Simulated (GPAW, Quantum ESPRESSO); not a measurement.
# TiS (P-6m2): the Ti L₃ absorption edge, part 2 of 2

Aim: the Ti L₃ edge of TiS (P-6m2) by two routes, a Lanczos recursion (XSpectra) and a sum over empty bands (GPAW), to see which features are robust.

Quantum ESPRESSO 7.5 and GPAW 26.7.0; core-hole supercells, plane-wave PAW LDA.

So far. Step 8 (Spectrum with XCH, Ti atom 1 (Quantum ESPRESSO)): The total-energy difference is 455.52 eV. Two terms are added: -1.48 eV, since the hole is spin-paired here and a spin-polarised one costs that much less in the free atom (computed apart); −2.13 eV, a third of the tabulated L₂–L₃ splitting, since the scalar-relativistic hole is their mean. The photon energy is then 451.91 eV. The tabulated edge of the element is 453.8 eV. The functional leaves an error of a few eV in such absolute values.

### 11. Spectrum without a core hole, Ti atom 1 (GPAW)

This cheap baseline ignores the attraction of the hole: it shows the absorber's empty states as they are in the ground state. The data set with a hole of occupation 0 only carries the core orbital.

Contents of xas.py:

```python
import numpy as np
from ase import Atoms
from ase.parallel import parprint, paropen
from gpaw import GPAW, PW, FermiDirac, Mixer, MixerDif, setup_paths
from gpaw.test import gen
setup_paths.insert(0, '.')
gen('Ti', name='nch2p', xcname='LDA', corehole=(2, 1, 0), write_xml=True)
from gpaw.mpi import world
world.barrier()

atoms = Atoms('TiS',
    cell=[[3.26717078, 0, 0],
     [-1.63358539, 2.8294529, 0],
     [0, 0, 3.21706211]],
    scaled_positions=[[0.66666667, 0.33333333, 0],
     [0, 0, 0.5]],
    pbc=True)
atoms.calc = calc = GPAW(legacy_gpaw=True, mode=PW(500, force_complex_dtype=True), xc='LDA', setups={0: 'nch2p'},
    kpts={'size': (12, 12, 11), 'gamma': True}, occupations=FermiDirac(0.1),
    charge=0, mixer=Mixer(0.1, 5, 50), maxiter=150,
    convergence={'density': 0.0001, 'eigenstates': 1e-6}, txt='scf.txt')
energy = atoms.get_potential_energy() + calc.get_reference_energy()
ef = calc.get_fermi_level()
out = dict(energy=energy, fermi=ef, forces=atoms.get_forces().tolist())
parprint(f'all-electron energy {energy:.4f} eV, Fermi level {ef:.4f} eV')
ev = np.array([[calc.get_eigenvalues(k, s) for k in range(len(calc.get_ibz_k_points()))] for s in range(calc.get_number_of_spins())])
out['homo'], out['lumo'], out['counts'] = ev[ev < ef].max(), ev[ev > ef].min(), sorted(set((ev < ef).sum((0, 2)).tolist()))
out['filled'] = (ev[:, 0] < ef).sum(1).tolist()

from ase.units import Ha
from gpaw.xas import dipole_matrix_elements
nb = int(calc.get_number_of_electrons() / 2) + 26
top = nb
nscf = calc.fixed_density(kpts={'size': (11, 11, 10), 'gamma': True},
    convergence={'eigenstates': 1.0}, txt='nscf.txt')
nscf.diagonalize_full_hamiltonian(nbands=nb)
cell = atoms.cell.array
ops = [cell.T @ U.T @ np.linalg.inv(cell.T) for U in nscf.wfs.kd.symmetry.op_scc]
E = np.arange(-25, 34, 0.1)
fwhm = np.interp(E, [4, 25], [0.9, 3.5])
Y, X, zero, highest = 0, 0, 1e9, 1e9
for spin in range(nscf.get_number_of_spins()):
    wfs = nscf.wfs
    A = dipole_matrix_elements(wfs.setups[0])
    eps = np.zeros((wfs.kd.nibzkpts, nb))
    d = np.zeros((3, A.shape[1], wfs.kd.nibzkpts, nb), complex)
    for kpt in wfs.kpt_u:
        if kpt.s == spin and 0 in kpt.P_ani:
            eps[kpt.k] = kpt.eps_n * Ha
            d[:, :, kpt.k] = (kpt.weight * wfs.nspins / 2) ** 0.5 * np.inner(A, kpt.P_ani[0])
    world.sum(eps)
    world.sum(d)
    T = np.einsum('amkn,bmkn->abkn', d, d.conj()).real
    T = sum(np.einsum('ai,ijkn,bj->abkn', R, T, R) for R in ops) / len(ops)
    empty = eps > ef
    zero, highest = min(zero, eps[empty].min()), min(highest, eps[:, top - 1].min())
    lines = [(eps, T, empty)] if spin == 0 else lines + [(eps, T, empty)]
for eps, T, empty in lines:
    f = np.einsum('aakn->akn', T).reshape(3, -1)
    x = eps.ravel() - zero
    w = np.interp(x, E, fwhm) / 2.35482
    g = np.exp(-0.5 * ((E[:, None] - x) / w) ** 2) / (w * (2 * np.pi) ** 0.5)
    Y = Y + (f * empty.ravel()) @ g.T
    X = X + (f * ~empty.ravel()) @ g.T
out.update(E=E.round(2).tolist(), xas=Y.tolist(), xes=X.tolist(), zero=zero, valid=highest - zero, nk=len(eps), nb=nb)
for i in range(0, len(E), 10):
    parprint(f'{E[i]:7.2f}', *(f'{v:10.3e}' for v in Y[:, i]))
import json
with paropen('out.json', 'w') as f:
    json.dump(out, f)
```

The run is started by

```bash
> OMP_NUM_THREADS=1 mpirun -n 4 gpaw python xas.py
```

The Ti L₃ spectrum, Ti atom 1, no core hole (energy from the lowest empty level; intensity scaled to a mean of 1 over the first 20 eV; polarised curves are means over the symmetry-equivalent atoms):

| E (eV) | isotropic | ε ⊥ c | ε ∥ c |
| --- | --- | --- | --- |
| -2.0 | 0.00 | 0.00 | 0.00 |
| -1.5 | 0.00 | 0.00 | 0.00 |
| -1.0 | 0.00 | 0.00 | 0.00 |
| -0.5 | 0.10 | 0.11 | 0.07 |
| 0.0 | 0.65 | 0.71 | 0.53 |
| 0.5 | 1.77 | 1.82 | 1.68 |
| 1.0 | 2.78 | 2.78 | 2.78 |
| 1.5 | 4.33 | 4.24 | 4.51 |
| 2.0 | 5.88 | 5.71 | 6.21 |
| 2.5 | 4.86 | 4.76 | 5.04 |
| 3.0 | 2.99 | 2.94 | 3.09 |
| 3.5 | 2.04 | 1.93 | 2.26 |
| 4.0 | 1.12 | 1.01 | 1.36 |
| 4.5 | 0.48 | 0.49 | 0.45 |
| 5.0 | 0.34 | 0.42 | 0.18 |
| 5.5 | 0.40 | 0.48 | 0.24 |
| 6.0 | 0.47 | 0.54 | 0.33 |
| 6.5 | 0.58 | 0.64 | 0.46 |
| 7.0 | 0.70 | 0.76 | 0.59 |
| 7.5 | 0.76 | 0.81 | 0.66 |
| 8.0 | 0.68 | 0.71 | 0.63 |
| 8.5 | 0.59 | 0.58 | 0.60 |
| 9.0 | 0.60 | 0.57 | 0.67 |
| 9.5 | 0.63 | 0.59 | 0.73 |
| 10.0 | 0.58 | 0.53 | 0.66 |
| 10.5 | 0.48 | 0.45 | 0.53 |
| 11.0 | 0.41 | 0.40 | 0.44 |
| 11.5 | 0.39 | 0.39 | 0.39 |
| 12.0 | 0.38 | 0.39 | 0.37 |
| 12.5 | 0.39 | 0.40 | 0.37 |
| 13.0 | 0.40 | 0.41 | 0.38 |
| 13.5 | 0.40 | 0.40 | 0.39 |
| 14.0 | 0.37 | 0.36 | 0.38 |
| 14.5 | 0.32 | 0.31 | 0.34 |
| 15.0 | 0.28 | 0.27 | 0.30 |
| 15.5 | 0.26 | 0.25 | 0.28 |
| 16.0 | 0.26 | 0.26 | 0.27 |
| 16.5 | 0.27 | 0.27 | 0.27 |
| 17.0 | 0.29 | 0.29 | 0.28 |
| 17.5 | 0.31 | 0.32 | 0.28 |
| 18.0 | 0.33 | 0.35 | 0.29 |
| 18.5 | 0.36 | 0.39 | 0.31 |
| 19.0 | 0.40 | 0.42 | 0.34 |
| 19.5 | 0.41 | 0.44 | 0.37 |
| 20.0 | 0.42 | 0.43 | 0.39 |
| 20.5 | 0.41 | 0.42 | 0.39 |
| 21.0 | 0.39 | 0.40 | 0.39 |
| 21.5 | 0.37 | 0.37 | 0.37 |
| 22.0 | 0.35 | 0.35 | 0.36 |
| 22.5 | 0.34 | 0.34 | 0.35 |
| 23.0 | 0.33 | 0.32 | 0.33 |
| 23.5 | 0.32 | 0.32 | 0.33 |
| 24.0 | 0.32 | 0.31 | 0.33 |
| 24.5 | 0.32 | 0.31 | 0.33 |
| 25.0 | 0.32 | 0.31 | 0.34 |
| 25.5 | 0.33 | 0.32 | 0.35 |
| 26.0 | 0.35 | 0.34 | 0.36 |
| 26.5 | 0.37 | 0.36 | 0.38 |
| 27.0 | 0.38 | 0.38 | 0.40 |
| 27.5 | 0.40 | 0.40 | 0.41 |
| 28.0 | 0.41 | 0.41 | 0.42 |
| 28.5 | 0.41 | 0.41 | 0.42 |
| 29.0 | 0.41 | 0.40 | 0.41 |
| 29.5 | 0.39 | 0.39 | 0.40 |
| 30.0 | 0.38 | 0.38 | 0.37 |
| 30.5 | 0.36 | 0.37 | 0.35 |
| 31.0 | 0.35 | 0.35 | 0.33 |
| 31.5 | 0.33 | 0.34 | 0.32 |
| 32.0 | 0.33 | 0.34 | 0.31 |

Main maxima below 30 eV (height): 2.1 eV (5.92) and 7.5 eV (0.76). 

The same matrix elements for filled bands give the Ti L₃ emission of Ti atom 1 (ground-state approximation; energy from the lowest empty level, largest value 1):

```csv
E (eV),emission
-24.00,0.00
-23.25,0.00
-22.50,0.00
-21.75,0.00
-21.00,0.00
-20.25,0.00
-19.50,0.00
-18.75,0.00
-18.00,0.00
-17.25,0.00
-16.50,0.00
-15.75,0.00
-15.00,0.00
-14.25,0.01
-13.50,0.01
-12.75,0.00
-12.00,0.00
-11.25,0.00
-10.50,0.00
-9.75,0.00
-9.00,0.00
-8.25,0.00
-7.50,0.02
-6.75,0.07
-6.00,0.10
-5.25,0.10
-4.50,0.18
-3.75,0.27
-3.00,0.16
-2.25,0.05
-1.50,0.32
-0.75,0.99
0.00,0.35
0.75,0.01
1.50,0.00
2.25,0.00
3.00,0.00
```

Emission maxima: -3.8 eV (0.27) and -0.6 eV (1.00).

### 12. Supercell without a hole, the energy reference (GPAW)

Total energies of two programs can't be mixed, so the cell and mesh of GPAW's hole run get a reference energy of their own.

Contents of scf.py:

```python
import numpy as np
from ase import Atoms
from ase.parallel import parprint, paropen
from gpaw import GPAW, PW, FermiDirac, Mixer, MixerDif, setup_paths
from gpaw.test import gen
setup_paths.insert(0, '.')
gen('Ti', name='nch2p', xcname='LDA', corehole=(2, 1, 0), write_xml=True)
from gpaw.mpi import world
world.barrier()

atoms = Atoms('Ti6S6',
    cell=[[4.90075617, 2.8294529, 0],
     [0, -5.65890579, 0],
     [0, 0, -6.43412422]],
    scaled_positions=[[0.33333333, 0, 0],
     [0.66666667, 0.66666667, 0],
     [0.33333333, 0, 0.5],
     [0, 0.33333333, 0],
     [0.66666667, 0.66666667, 0.5],
     [0, 0.33333333, 0.5],
     [0, 0, 0.75],
     [0.33333333, 0.66666667, 0.75],
     [0, 0, 0.25],
     [0.66666667, 0.33333333, 0.75],
     [0.33333333, 0.66666667, 0.25],
     [0.66666667, 0.33333333, 0.25]],
    pbc=True)
atoms.calc = calc = GPAW(legacy_gpaw=True, mode=PW(500, force_complex_dtype=True), xc='LDA', setups={0: 'nch2p'},
    kpts={'size': (5, 5, 4), 'gamma': True}, occupations=FermiDirac(0.1),
    charge=0, mixer=Mixer(0.1, 5, 50), maxiter=150,
    convergence={'density': 0.0001, 'eigenstates': 1e-6}, txt='scf.txt')
energy = atoms.get_potential_energy() + calc.get_reference_energy()
ef = calc.get_fermi_level()
out = dict(energy=energy, fermi=ef, forces=atoms.get_forces().tolist())
parprint(f'all-electron energy {energy:.4f} eV, Fermi level {ef:.4f} eV')
ev = np.array([[calc.get_eigenvalues(k, s) for k in range(len(calc.get_ibz_k_points()))] for s in range(calc.get_number_of_spins())])
out['homo'], out['lumo'], out['counts'] = ev[ev < ef].max(), ev[ev > ef].min(), sorted(set((ev < ef).sum((0, 2)).tolist()))
out['filled'] = (ev[:, 0] < ef).sum(1).tolist()
import json
with paropen('out.json', 'w') as f:
    json.dump(out, f)
```

The run is started by

```bash
> OMP_NUM_THREADS=1 mpirun -n 4 gpaw python scf.py
```

Reference energy: -204083.949 eV with the cores included.

### 13. Spectrum with XCH, Ti atom 1 (GPAW)

The holes are 5.7 Å apart. The excited electron is kept in the cell, where it fills the lowest empty states and screens the hole. After the field has converged, empty bands are computed with the density fixed and the dipole matrix elements are summed.

Changes to xas.py since step 11:

```diff
@@ -6,3 +6,3 @@
 setup_paths.insert(0, '.')
-gen('Ti', name='nch2p', xcname='LDA', corehole=(2, 1, 0), write_xml=True)
+gen('Ti', name='fch2p', xcname='LDA', corehole=(2, 1, 1), write_xml=True)
 from gpaw.mpi import world
@@ -10,12 +10,22 @@
 
-atoms = Atoms('TiS',
-    cell=[[3.26717078, 0, 0],
-     [-1.63358539, 2.8294529, 0],
-     [0, 0, 3.21706211]],
-    scaled_positions=[[0.66666667, 0.33333333, 0],
-     [0, 0, 0.5]],
+atoms = Atoms('Ti6S6',
+    cell=[[4.90075617, 2.8294529, 0],
+     [0, -5.65890579, 0],
+     [0, 0, -6.43412422]],
+    scaled_positions=[[0.33333333, 0, 0],
+     [0.66666667, 0.66666667, 0],
+     [0.33333333, 0, 0.5],
+     [0, 0.33333333, 0],
+     [0.66666667, 0.66666667, 0.5],
+     [0, 0.33333333, 0.5],
+     [0, 0, 0.75],
+     [0.33333333, 0.66666667, 0.75],
+     [0, 0, 0.25],
+     [0.66666667, 0.33333333, 0.75],
+     [0.33333333, 0.66666667, 0.25],
+     [0.66666667, 0.33333333, 0.25]],
     pbc=True)
-atoms.calc = calc = GPAW(legacy_gpaw=True, mode=PW(500, force_complex_dtype=True), xc='LDA', setups={0: 'nch2p'},
-    kpts={'size': (12, 12, 11), 'gamma': True}, occupations=FermiDirac(0.1),
-    charge=0, mixer=Mixer(0.1, 5, 50), maxiter=150,
+atoms.calc = calc = GPAW(legacy_gpaw=True, mode=PW(500, force_complex_dtype=True), xc='LDA', setups={0: 'fch2p'},
+    kpts={'size': (5, 5, 4), 'gamma': True}, occupations=FermiDirac(0.1),
+    charge=-1, mixer=Mixer(0.1, 5, 50), maxiter=150,
     convergence={'density': 0.0001, 'eigenstates': 1e-6}, txt='scf.txt')
@@ -31,10 +41,9 @@
 from gpaw.xas import dipole_matrix_elements
-nb = int(calc.get_number_of_electrons() / 2) + 26
-top = nb
-nscf = calc.fixed_density(kpts={'size': (11, 11, 10), 'gamma': True},
-    convergence={'eigenstates': 1.0}, txt='nscf.txt')
-nscf.diagonalize_full_hamiltonian(nbands=nb)
+nb = int(calc.get_number_of_electrons() / 2) + 139
+top, nb = nb, nb + 8 + nb // 12
+nscf = calc.fixed_density(kpts={'size': (6, 6, 5), 'gamma': True}, nbands=nb,
+    convergence={'bands': top, 'eigenstates': 1e-5}, maxiter=60, txt='nscf.txt')
 cell = atoms.cell.array
 ops = [cell.T @ U.T @ np.linalg.inv(cell.T) for U in nscf.wfs.kd.symmetry.op_scc]
-E = np.arange(-25, 34, 0.1)
+E = np.arange(-6, 34, 0.1)
 fwhm = np.interp(E, [4, 25], [0.9, 3.5])
```

The run is started by

```bash
> OMP_NUM_THREADS=1 mpirun -n 4 gpaw python xas.py
```

The Ti L₃ spectrum, Ti atom 1, excited-electron core hole (neutral cell) (energy from the lowest empty level; intensity scaled to a mean of 1 over the first 20 eV; polarised curves are means over the symmetry-equivalent atoms):

| E (eV) | isotropic | ε ⊥ c | ε ∥ c |
| --- | --- | --- | --- |
| -2.0 | 0.00 | 0.00 | 0.00 |
| -1.4 | 0.00 | 0.00 | 0.00 |
| -0.8 | 0.10 | 0.10 | 0.09 |
| -0.2 | 1.78 | 1.74 | 1.86 |
| 0.4 | 5.55 | 5.32 | 5.99 |
| 1.0 | 6.78 | 6.50 | 7.35 |
| 1.6 | 5.25 | 5.23 | 5.30 |
| 2.2 | 2.66 | 2.68 | 2.64 |
| 2.8 | 1.44 | 1.45 | 1.42 |
| 3.4 | 0.92 | 0.86 | 1.04 |
| 4.0 | 0.37 | 0.36 | 0.40 |
| 4.6 | 0.23 | 0.30 | 0.10 |
| 5.2 | 0.31 | 0.38 | 0.16 |
| 5.8 | 0.41 | 0.48 | 0.27 |
| 6.4 | 0.52 | 0.58 | 0.42 |
| 7.0 | 0.65 | 0.70 | 0.55 |
| 7.6 | 0.62 | 0.65 | 0.58 |
| 8.2 | 0.52 | 0.51 | 0.54 |
| 8.8 | 0.52 | 0.49 | 0.59 |
| 9.4 | 0.54 | 0.50 | 0.62 |
| 10.0 | 0.46 | 0.43 | 0.52 |
| 10.6 | 0.38 | 0.37 | 0.40 |
| 11.2 | 0.35 | 0.35 | 0.35 |
| 11.8 | 0.34 | 0.35 | 0.33 |
| 12.4 | 0.35 | 0.37 | 0.33 |
| 13.0 | 0.37 | 0.37 | 0.35 |
| 13.6 | 0.35 | 0.35 | 0.35 |
| 14.2 | 0.30 | 0.29 | 0.31 |
| 14.8 | 0.25 | 0.24 | 0.27 |
| 15.4 | 0.24 | 0.23 | 0.25 |
| 16.0 | 0.25 | 0.25 | 0.25 |
| 16.6 | 0.27 | 0.28 | 0.26 |
| 17.2 | 0.30 | 0.31 | 0.27 |
| 17.8 | 0.33 | 0.35 | 0.29 |
| 18.4 | 0.37 | 0.39 | 0.32 |
| 19.0 | 0.40 | 0.42 | 0.35 |
| 19.6 | 0.41 | 0.42 | 0.37 |
| 20.2 | 0.40 | 0.41 | 0.38 |
| 20.8 | 0.38 | 0.38 | 0.37 |
| 21.4 | 0.36 | 0.36 | 0.36 |
| 22.0 | 0.34 | 0.34 | 0.35 |
| 22.6 | 0.33 | 0.32 | 0.33 |
| 23.2 | 0.32 | 0.31 | 0.33 |
| 23.8 | 0.31 | 0.31 | 0.33 |
| 24.4 | 0.32 | 0.31 | 0.33 |
| 25.0 | 0.32 | 0.32 | 0.34 |
| 25.6 | 0.34 | 0.33 | 0.36 |
| 26.2 | 0.36 | 0.36 | 0.38 |
| 26.8 | 0.39 | 0.38 | 0.40 |
| 27.4 | 0.40 | 0.40 | 0.41 |
| 28.0 | 0.41 | 0.41 | 0.42 |
| 28.6 | 0.41 | 0.41 | 0.41 |
| 29.2 | 0.39 | 0.39 | 0.40 |
| 29.8 | 0.38 | 0.38 | 0.37 |
| 30.4 | 0.36 | 0.36 | 0.35 |
| 31.0 | 0.34 | 0.35 | 0.33 |
| 31.6 | 0.33 | 0.34 | 0.31 |

Main maxima below 30 eV (height): 1.0 eV (6.78) and 7.2 eV (0.66). 

The total-energy difference is 455.56 eV. With the free-atom terms of -3.61 eV for this edge, the photon energy is 451.95 eV.

### 14. The two programs side by side

The line shapes differ (Lorentzian half width 0.4 eV up to 4 eV, rising linearly to 1.75 eV at 25 eV (not a setting of the program: the run's 0.4 eV curve was folded afterwards with a further Lorentzian above 4 eV), against Gaussian full width 0.9 eV up to 4 eV, rising linearly to 3.5 eV at 25 eV), so both get a further Gaussian of 1.5 eV full width before they are compared; the Lorentzian tails remain.

```
E (eV)  XSpectra  GPAW
 -2.00      0.30  0.02
 -1.25      0.69  0.28
 -0.50      1.85  1.57
  0.25      3.70  4.05
  1.00      4.64  5.44
  1.75      3.85  4.35
  2.50      2.41  2.41
  3.25      1.40  1.17
  4.00      0.82  0.55
  4.75      0.57  0.33
  5.50      0.53  0.37
  6.25      0.57  0.49
  7.00      0.61  0.59
  7.75      0.59  0.58
  8.50      0.56  0.54
  9.25      0.53  0.51
 10.00      0.48  0.46
 10.75      0.43  0.39
 11.50      0.40  0.35
 12.25      0.39  0.35
 13.00      0.38  0.35
 13.75      0.37  0.33
 14.50      0.34  0.28
 15.25      0.33  0.25
 16.00      0.33  0.26
 16.75      0.35  0.28
 17.50      0.37  0.31
 18.25      0.40  0.35
 19.00      0.42  0.39
 19.75      0.43  0.40
 20.50      0.42  0.39
 21.25      0.41  0.36
 22.00      0.40  0.34
 22.75      0.40  0.33
 23.50      0.40  0.32
 24.25      0.40  0.32
 25.00      0.41  0.33
 25.75      0.43  0.35
 26.50      0.45  0.37
 27.25      0.47  0.40
 28.00      0.49  0.41
 28.75      0.49  0.40
 29.50      0.48  0.38
 30.25      0.48  0.36
 31.00      0.47  0.34
 31.75      0.46  0.33
```

```csv
,XSpectra,GPAW
k mesh of the spectrum,6×6×5,6×6×5
cutoff (eV),544,500
"highest intensity below 24 eV after the common broadening, eV (height)",0.9 (4.64),1.0 (5.44)
"zero, corrected photon energy (eV)",451.9,451.9
"core time, hole field and spectrum",34 min,-
```

### 15. With and without the hole

XSpectra's curves. Both curves are counted from their own zero, so only the shift of weight within the empty states shows.

```csv
E (eV),no hole,XCH
-2.0,0.13,0.23
-1.0,0.25,0.57
0.0,0.93,3.17
1.0,2.59,5.59
2.0,4.81,3.23
3.0,3.12,1.49
4.0,1.54,0.64
5.0,0.66,0.46
6.0,0.60,0.52
7.0,0.72,0.67
8.0,0.77,0.57
9.0,0.59,0.60
10.0,0.62,0.48
11.0,0.45,0.39
12.0,0.42,0.37
13.0,0.41,0.44
14.0,0.41,0.37
15.0,0.29,0.26
16.0,0.26,0.32
17.0,0.30,0.32
18.0,0.26,0.37
19.0,0.39,0.52
20.0,0.38,0.48
21.0,0.35,0.44
22.0,0.29,0.41
23.0,0.29,0.38
24.0,0.24,0.42
25.0,0.26,0.39
26.0,0.25,0.45
27.0,0.27,0.54
28.0,0.32,0.60
29.0,0.30,0.54
30.0,0.24,0.52
31.0,0.23,0.47
32.0,0.19,0.44
```

With each curve scaled to its own mean, the area from −2 to 6 eV with the hole is 15.5 against 14.2, and the centre of weight from −1 to 20 eV moves by -0.6 eV (first and strongest maxima below 20 eV: 2.1 eV (4.99), 7.6 eV (0.83) and 9.5 eV (0.74) without the hole, 0.9 eV (5.59), 7.5 eV (0.69) and 9.2 eV (0.64) with it); the shape changes all the same, by 66 % r.m.s.

### 16. Summary of results

```
absorber and edge                                     : Ti L₃, atom 1 of the ground-state input (counted from 1)
surroundings                                          : 6 S at 2.48 Å (trigonal prismatic, site symmetry -6m2)
highest intensity below 24 eV (XSpectra, narrow line) : 0.9 eV above the zero, height 5.59
photon energy of the zero, with the added terms       : 451.9 eV (raw 455.5 eV; uncertain by a few eV)
```

**Reading.** The two programs agree on where the features lie, less on their heights: 15 % r.m.s. remains over the first 14 eV after a relative shift of 0.0 eV, and their photon-energy zeros differ by 0.0 eV. What differs may come from the PAW partial waves, meshes, cutoffs and line shapes. In XSpectra the Ti L₃ edge of atom 1, with 6 S at 2.48 Å (trigonal prismatic, site symmetry -6m2), has its highest intensity of the first 24 eV at 0.9 eV above the zero, near 453 eV in photon energy (uncertain by a few eV), 5.6 times the mean level of the first 20 eV (Lorentzian half width 0.4 eV). In XSpectra: With each curve scaled to its own mean, the area from −2 to 6 eV with the hole is 15.5 against 14.2, and the centre of weight from −1 to 20 eV moves by -0.6 eV (first and strongest maxima below 20 eV: 2.1 eV (4.99), 7.6 eV (0.83) and 9.5 eV (0.74) without the hole, 0.9 eV (5.59), 7.5 eV (0.69) and 9.2 eV (0.64) with it); the shape changes all the same, by 66 % r.m.s. In GPAW: With each curve scaled to its own mean, the area from −2 to 6 eV with the hole is 15.4 against 14.0, and the centre of weight from −1 to 20 eV moves by -0.9 eV; the shape changes all the same, by 74 % r.m.s. In XSpectra, at the Ti L₃ edge of atom 1 polarisation matters most near 0.9 eV, where the curves differ by 0.7 on this scale. 3 further runs of this session are left out of this account as redundant. One-electron theory leaves out the 2p–3d multiplets that shape measured L edges of 3d elements, and the L₂ edge isn't added. The unit cell's mesh shows no gap over 0.35 eV. That is right for a metallic compound; for a small-gap or correlated insulator it would be the fault of the functional or of the assumed magnetic order, and the hole would be screened too well. The holes are only 5.7 Å apart, so the shape is probably not converged with cell size; no larger cell was run here. Lifetime broadening is put in by hand, and intensities beyond about 20 eV depend on it and on the partial waves; weight that the partial waves miss at high energy is lost. The structure is a computed Materials Project entry and may be a hypothetical form.

[Logs are printed without paths, hosts, clocks, repeated set-up lines and the standing remarks that a program may print on its own settings, such as how far it seeks lower states.]

[Hosts, paths, dates, database ids (printed as entryN), source tags and the programs' standing remarks are cut or masked in the printed files.]

[Lists of maxima count a maximum above −3 eV only where it reaches 4 % of the highest in the window and stands out from its surroundings by 2 % of it (1.5 % where it reaches 55 %); shoulders and weaker maxima are passed over, and of the rest the first, up to two pre-edge ones and the few strongest are named.]
